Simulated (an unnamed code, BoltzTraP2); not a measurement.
# Band extrema and thermoelectric coefficients of AlP

Wanted: the gap, valleys, effective masses and constant-relaxation-time transport of AlP.

Calculated with the unnamed code; DFT LDA, scalar-relativistic, plane waves, PAW.

Report form: the programs' logs are mostly left out.

### 1. The starting structure

It takes space group P6_3mc (No. 186, hexagonal). Conventional cell: a = 3.863 Å, b = 3.863 Å, c = 6.341 Å, α = 90.00°, β = 90.00°, γ = 120.00°. Nearest to Al lie 4 P at 2.37 to 2.38 Å. P has 4 Al at 2.37 to 2.38 Å nearest. Farther neighbours are not listed.

### 2. A first look on a coarse mesh

A coarse mesh with broad smearing shows cheaply whether there is a gap and how far the cell is from rest. The later settings follow from it.

File input.yaml:

```yaml
crystal:
  lattice:
    - [3.863483, 0.0, 0.0]
    - [-1.931741, 3.345874, 0.0]
    - [0.0, 0.0, 6.341443]
  atoms:
    - { symbol: Al, position: [0.333333, 0.666667, 6.9e-05] }
    - { symbol: Al, position: [0.666667, 0.333333, 0.500069] }
    - { symbol: P, position: [0.333333, 0.666667, 0.374931] }
    - { symbol: P, position: [0.666667, 0.333333, 0.874931] }
kpoints:
  mp_grid: { grid: [6, 6, 4] }
hamiltonian:
  xc: lda
scf:
  occupations: { method: gaussian, width: 0.1 }
output:
  forces: true
  stress: true
  eigenvalues: true
```

Command:

```sh
$ dft run input.yaml --threads 2 --pin off --max-ram 5120MiB --backend cpu --events-out ev --progress --plain --runs-dir out
```

It took 1.1 s on 2 threads of Intel Xeon Platinum 8375C at 2.90GHz (Ice Lake), shared host; peak memory 0.36 GiB; 2 s of CPU time.

Numbers from this step:

* free energy: -2480.0508 eV
* pressure: -1.844 GPa
* energy per atom: -620.0127 eV
* volume per atom: 20.49 Å³
* VBM k: 0, 0, 0
* CBM k: 0, -0.5, 0
* gap on the ground-state mesh: 1.801 eV
* direct gap on the ground-state mesh: 2.259 eV

The cell starts stretched (-1.8 GPa), and the mesh shows a gap of 1.80 eV.

### 3. Relaxing the structure

Gaps and masses hang on the geometry, which is therefore relaxed at this level first.

input.yaml, the sections that differ from step 2:

```yaml
kpoints:
  mp_grid: { grid: [9, 9, 4] }
scf:
  occupations: { method: gaussian, width: 0.02 }
output:
  forces: true
  stress: true
  eigenvalues: true
  write_density: true
  write_potential: true
  elf: true
  volumetric_format: npy
relax:
  adjacent_minimum: "off"
  f_tol: 0.005
  max_steps: 80
  cell: { stress_tol: 0.05 }
# crystal, hamiltonian: as in step 2
```

Elapsed: 7.4 s, on 2 threads; peak memory 0.42 GiB.

Step by step:

```csv
step,energy less that of the first step (eV),largest force component (eV/Å),pressure (GPa),volume (Å³)
1,0.0000,0.0020,-1.87,81.97
2,-0.0102,0.0021,-0.44,80.62
3,-0.0109,0.0003,0.02,80.21
4*,-0.0104,0.0003,0.01,80.21
```

Relaxation steps marked * repeat the geometry before them on a plane-wave basis chosen anew for their cell, so energy and pressure can jump there.

The run keeps the 12 symmetry operations that it works with, so distortions that break them were not tested.

```csv
"conventional cell, symmetrised",before,after,change
a (Å),3.863,3.835,-0.7 %
b (Å),3.863,3.835,-0.7 %
c (Å),6.341,6.298,-0.7 %
volume (Å³/atom),20.49,20.05,-2.2 %
```

Final coordinates:

```cif
data_structure
_symmetry_space_group_name_H-M 'P 1'
_symmetry_Int_Tables_number 1
_cell_length_a 3.8347
_cell_length_b 3.8347
_cell_length_c 6.2984
_cell_angle_alpha 90.000
_cell_angle_beta 90.000
_cell_angle_gamma 120.000
_cell_volume 80.21
loop_
_atom_site_label
_atom_site_type_symbol
_atom_site_fract_x
_atom_site_fract_y
_atom_site_fract_z
_atom_site_occupancy
Al1 Al 0.33333 0.66667 0.00014 1
Al2 Al 0.66667 0.33333 0.50014 1
P3 P 0.33333 0.66667 0.37486 1
P4 P 0.66667 0.33333 0.87486 1
```

Numbers from this step:

```yaml
free_energy: -2480.0711 eV
pressure: 0.006883 GPa
energy_per_atom: -620.0178 eV
volume_per_atom: 20.05 Å³
cbm_k: 0, 0.4444, 0
gap_on_the_ground_state_mesh: 1.826 eV
direct_gap_on_the_ground_state_mesh: 2.337 eV
```

ELF in the ac plane at fractional y = 0.333, with atoms of Al and P within 0.2 Å of it. It is the smooth field of the valence electrons, not physical close to the nuclei.

Ten even steps from '_' (0.01) to '@' (0.93), each cell a mean:
```
%%++--==##%%@@%%**--++%%@@@@
%%++--==##@@@@##::__..**@@@@
##==::--**%%%%**..____==%%%%
**--::::++##%%**--....++%%%%
==::....--**##%%%%####%%%%##
--..____::++##@@@@@@@@@@%%**
..______..--**%%@@@@@@@@##==
..______..::==##@@@@@@%%++--
::::....::::--==========----
============--..________::==
##******####++..__..____==**
%%######%%%%##--__..__..**%%
%%%%####%%%%%%++..____--##%%
##############++--..::==**##
************++==::::::--++**
++++****++==--::......::--==
--==++++==--....________..::
::--====--....____________..
..::--::::..................
::::::::::::--------------::
==--::::==++****************
**==::--**##%%%%######%%%%%%
```
Columns run along a (3.8 Å), rows up along c (6.3 Å). Atoms in or near the plane, at fractional coordinates: Al at (0.67, 0.50), P at (0.67, 0.87).

Electrostatic potential energy in the ac plane at fractional y = 0.333, with atoms of Al and P within 0.2 Å of it. With pseudopotentials it is smooth inside the atoms' cores, unlike the true potential.

Ten even steps from '0' (-51 eV) to '9' (9 eV), each cell a mean:
```
99889986212479
99999973000168
99999972000058
99999973000268
99999986423589
99999998777899
99999999888999
99999998777899
99999987666689
99999876777678
99999876788668
99999876787678
99999986666678
99999998767789
99999999888999
99999999999999
99999999999999
99999999999999
99999999999999
99999999999999
99889999999999
98889998767899
```
Columns run along a (3.8 Å; values clipped at the 3rd and 97th percentile), rows up along c (6.3 Å). Atoms in or near the plane, at fractional coordinates: Al at (0.67, 0.50), P at (0.67, 0.87).

Valence density in the ac plane at fractional y = 0.333, with atoms of Al and P within 0.2 Å of it. It is the smooth field of the valence electrons, not physical close to the nuclei.

Ten even steps from '_' (0.04 e/Å³) to '@' (0.75 e/Å³), each cell a mean:
```
--::....::==**%%%%##%%@@##++
--::....::==##@@**--==%%%%**
::......::==##%%==__::##%%++
::..____..--**%%**==++%%##==
..______..::==##@@@@@@%%++--
__________..--++%%@@%%**--::
__________..::--++****==::..
____________..::--====--::..
__________....::::::::::....
................______......
::::..::::::::..________::::
--------------..______..::--
--------------::..__....----
------------::::........::::
::::----::::..............::
..::::::......____________..
..........__________________
____________________________
____________________________
______________..........____
....__......::::--------::..
::........::--++******++==--
```
Columns run along a (3.8 Å), rows up along c (6.3 Å). Atoms in or near the plane, at fractional coordinates: Al at (0.67, 0.50), P at (0.67, 0.87).

### 4. Tight relaxation

The runs that follow take small differences, which need a base closer to rest than an ordinary relaxation gives.

File input.yaml:

```yaml
crystal:
  lattice:
    - [3.8347049651, -2.865e-07, 0.0]
    - [-1.9173522344, 3.3209520591, 0.0]
    - [0.0, 0.0, 6.2984148742]
  atoms:
    - { symbol: Al, position: [0.3333333333, 0.6666666667, 0.0001392002] }
    - { symbol: Al, position: [0.6666666667, 0.3333333333, 0.5001392002] }
    - { symbol: P, position: [0.3333333333, 0.6666666667, 0.3748607998] }
    - { symbol: P, position: [0.6666666667, 0.3333333333, 0.8748607998] }
kpoints:
  mp_grid: { grid: [9, 9, 4] }
hamiltonian:
  xc: lda
scf:
  occupations: { method: fixed }
output:
  forces: true
  stress: true
  eigenvalues: true
relax:
  adjacent_minimum: "off"
  f_tol: 0.001
  max_steps: 60
  cell: { stress_tol: 0.01 }
```

Run time: 5.1 s. Hardware: 2 threads; peak memory 0.41 GiB; 9.8 s of CPU time.

Little changed from the start: no atom moved by 0.005 Å and no cell edge by 0.1 %.

Numbers from this step:

| Quantity | Value |
| --- | --- |
| pressure | 0.001697 GPa |
| gap on the ground-state mesh | 1.827 eV |

### 5. Bands over the whole zone

Transport needs the bands over the whole zone. They are solved at fixed density on 18×18×10 points, with empty bands.

File input.yaml:

```yaml
crystal:
  lattice:
    - [3.8347485795, -2.865e-07, 0.0]
    - [-1.9173740416, 3.3209898302, 0.0]
    - [0.0, 0.0, 6.2986331728]
  atoms:
    - { symbol: Al, position: [0.3333333333, 0.6666666667, 0.0001397083] }
    - { symbol: Al, position: [0.6666666667, 0.3333333333, 0.5001397083] }
    - { symbol: P, position: [0.3333333333, 0.6666666667, 0.3748602917] }
    - { symbol: P, position: [0.6666666667, 0.3333333333, 0.8748602917] }
kpoints:
  mp_grid: { grid: [9, 9, 4] }
  band_path:
    path:
      - [[0.0, 0.0, 0.0], [0.5, 0.0, 0.0], [0.33333333, 0.33333333, 0.0], [0.0, 0.0, 0.0], [0.0, 0.0, 0.5], [0.5, 0.0, 0.5], [0.33333333, 0.33333333, 0.5], [0.0, 0.0, 0.5]]
      - [[0.5, 0.0, 0.5], [0.5, 0.0, 0.0]]
      - [[0.33333333, 0.33333333, 0.5], [0.33333333, 0.33333333, 0.0]]
    npoints: 8
hamiltonian:
  xc: lda
scf:
  occupations: { method: gaussian, width: 0.01 }
  n_extra_bands: 10
output:
  eigenvalues: true
  boltztrap: { nscf_kmesh: [18, 18, 10] }
checkpoint:
  read: start.run
  write: ck
  compress: false
  write_wavefunctions: false
  write_every: 100000
```

The job ended after 11 s (2 threads; peak memory 0.45 GiB; 21 s of CPU time).

The electronic bands at the labelled points (eV, zero at the Fermi level of the run; v1 is the highest filled band, c1 the lowest empty one):

```csv
point,v4,v3,v2,v1,c1,c2,c3,c4
Γ,-1.86,-1.04,-0.91,-0.91,1.42,2.33,3.26,3.26
halfway,-3.43,-2.63,-1.67,-1.37,1.61,3.15,3.46,4.02
M,-4.53,-3.15,-3.04,-1.78,0.87,2.35,3.00,3.73
halfway,-4.53,-3.94,-3.13,-2.71,1.70,2.53,4.20,4.41
K,-5.16,-3.60,-3.60,-3.44,1.12,5.15,5.20,5.20
halfway,-3.98,-3.09,-1.94,-1.83,2.70,3.02,3.61,3.77
Γ,-1.86,-1.04,-0.91,-0.91,1.42,2.33,3.26,3.26
halfway,-1.74,-1.74,-1.08,-1.08,1.64,2.97,3.37,3.37
A,-1.43,-1.43,-1.43,-1.43,2.25,2.25,3.77,3.77
halfway,-2.93,-2.93,-2.10,-2.10,2.01,2.01,3.81,3.81
L,-2.62,-2.62,-2.59,-2.59,1.26,1.26,2.25,2.25
halfway,-3.73,-3.73,-2.30,-2.30,1.85,1.85,3.28,3.28
H,-4.49,-4.49,-2.18,-2.18,2.09,2.09,3.67,3.67
halfway,-2.94,-2.94,-2.62,-2.62,2.65,2.65,3.96,3.96
A,-1.43,-1.43,-1.43,-1.43,2.25,2.25,3.77,3.77
jump to L,-2.62,-2.62,-2.59,-2.59,1.26,1.26,2.25,2.25
halfway,-3.82,-3.00,-2.50,-2.06,1.09,1.28,3.07,3.69
M,-4.53,-3.15,-3.04,-1.78,0.87,2.35,3.00,3.73
jump to H,-4.49,-4.49,-2.18,-2.18,2.09,2.09,3.67,3.67
halfway,-4.98,-3.82,-2.90,-2.90,1.90,3.25,3.25,5.04
K,-5.16,-3.60,-3.60,-3.44,1.12,5.15,5.20,5.20
```

On this path the gap is indirect, 1.79 eV, with the valence top at Γ and the conduction bottom at M. The least direct gap is 2.34 eV.

### 6. Search between mesh points

An extremum need not lie on a mesh point. Small steps around each candidate give slope and curvature, and a Newton step moves towards the true extremum.

input.yaml, the sections that differ from step 5:

```yaml
kpoints:
  mp_grid: { grid: [9, 9, 4] }
output:
  eigenvalues: true
  eigenstates:
    kpoints:
      - [0.0, -0.5, 0.4]
      - [0.030441117, -0.515220557, 0.4]
      - [-2.0e-09, -0.473637218, 0.4]
      - [0.0, -0.5, 0.45]
      - [0.021525119, -0.492121257, 0.4]
      - [0.021525122, -0.52940386, 0.4]
      - [0.02152512, -0.510762559, 0.435355339]
      - [0.02152512, -0.510762559, 0.364644661]
      - [-2.0e-09, -0.481358698, 0.435355339]
      - [-2.0e-09, -0.481358698, 0.364644661]
      - [-0.030441117, -0.484779443, 0.4]
      - [2.0e-09, -0.526362782, 0.4]
      - [0.0, -0.5, 0.35]
      - [-0.021525119, -0.507878743, 0.4]
      - [-0.021525122, -0.47059614, 0.4]
      - [-0.02152512, -0.489237441, 0.364644661]
      - [-0.02152512, -0.489237441, 0.435355339]
      - [2.0e-09, -0.518641302, 0.364644661]
      - [2.0e-09, -0.518641302, 0.435355339]
# crystal, hamiltonian, scf, checkpoint: as in step 5
```

Elapsed: 3.2 s, on 2 threads; peak memory 0.41 GiB.

### 7. Search between mesh points

input.yaml, the sections that differ from step 6:

```yaml
output:
  eigenvalues: true
  eigenstates:
    kpoints:
      - [0.0, -0.5, 0.368338481]
      - [0.010147039, -0.505073519, 0.368338481]
      - [-1.0e-09, -0.491212406, 0.368338481]
      - [0.0, -0.5, 0.385005148]
      - [0.00717504, -0.497373752, 0.368338481]
      - [0.007175041, -0.509801287, 0.368338481]
      - [0.00717504, -0.50358752, 0.380123594]
      - [0.00717504, -0.50358752, 0.356553368]
      - [-1.0e-09, -0.493786233, 0.380123594]
      - [-1.0e-09, -0.493786233, 0.356553368]
      - [-0.010147039, -0.494926481, 0.368338481]
      - [1.0e-09, -0.508787594, 0.368338481]
      - [0.0, -0.5, 0.351671814]
      - [-0.00717504, -0.502626248, 0.368338481]
      - [-0.007175041, -0.490198713, 0.368338481]
      - [-0.00717504, -0.49641248, 0.356553368]
      - [-0.00717504, -0.49641248, 0.380123594]
      - [1.0e-09, -0.506213767, 0.356553368]
      - [1.0e-09, -0.506213767, 0.380123594]
# crystal, kpoints, hamiltonian, scf, checkpoint: as in step 6
```

Wall time 3.1 s (2 threads); peak memory 0.41 GiB; 6 s of CPU time.

### 8. Curvature at the band edges

The curvature is taken from levels at small steps around each extremum, in 13 directions and at two step lengths.

input.yaml, the sections that differ from step 7:

```yaml
output:
  eigenvalues: true
  eigenstates:
    kpoints:
      - [0.0, -0.5, 0.0]
      - [0.004882554, -0.502441276, 0.0]
      - [0.0, -0.495771584, 0.0]
      - [0.0, -0.5, 0.008019669]
      - [0.003452486, -0.498736302, 0.0]
      - [0.003452487, -0.504716184, 0.0]
      - [0.003452487, -0.501726243, 0.005670762]
      - [0.003452487, -0.501726243, -0.005670762]
      [... 204 more points cut here ...]
# crystal, kpoints, hamiltonian, scf, checkpoint: as in step 7
```

Elapsed: 9.2 s, on 2 threads; peak memory 0.42 GiB; 18 s of CPU time.

This step gave:

| Quantity | Value |
| --- | --- |
| gap | 1.786 eV |
| least direct gap at the extrema | 2.337 eV |

Principal masses from central differences at 0.008 and 0.03 1/Å; none where several bands meet, where no mass tensor could be fitted or where the gap at the point is too small for a parabola; further search points (duplicates, points on the flank of a listed extremum, points without a mass tensor) are left out. Band extrema:

```csv
band,point,k1,k2,k3,valleys in the zone,degeneracy,E - E_VBM (eV),direct gap there (eV),m1 (m_e),m2 (m_e),m3 (m_e),DOS mass of one valley (m_e),conductivity mass (m_e),non-parabolicity (1/eV)
conduction,M,0,-0.5,0,3,1,1.786,2.657,0.132,1.02,1.02,0.516,0.314,-
conduction,K,0.3333,0.3333,0,2,1,2.034,4.556,0.276,0.468,0.468,0.393,0.38,-
valence,Γ,0,0,0,1,2,0,2.337,-,-,-,-,-,-
```

Cartesian directions of the cell. Directional masses, by row:

```csv
band,point,branch from the edge,offset from the edge (eV),m along 100 (m_e),m along 010 (m_e),m along 001 (m_e),m along 110 (m_e),m along 101 (m_e),m along 011 (m_e),m along 111 (m_e)
conduction,M,1,0,0.132,1.02,1.02,0.233,0.233,1.02,0.314
conduction,K,1,0,0.469,0.469,0.276,0.468,0.347,0.347,0.38
valence,Γ,1,0,1.65,1.68,1.31,1.66,1.47,1.47,1.53
valence,Γ,2,0,0.18,0.18,1.31,0.18,0.317,0.317,0.253
```

Band alignment, in eV, zero at the valence-band maximum:

```csv
,energy (eV)
conduction M,1.79
conduction general,1.94
conduction K,2.04
valence Γ,0.00
valence Γ,0.00
```

The refined gap is 1.786 eV, 41 meV under the value on the ground-state mesh, which misses an extremum.

(Part 1 of 2 ends here.)

[Launcher and loader lines and one remark on files are left out of these logs.]

[Logs are printed without paths, hosts, clocks, repeated set-up lines and the standing remarks that a program may print on its own settings, such as how far it seeks lower states.]

[Hosts, paths, dates, database ids (printed as entryN), source tags and the programs' standing remarks are cut or masked in the printed files.]
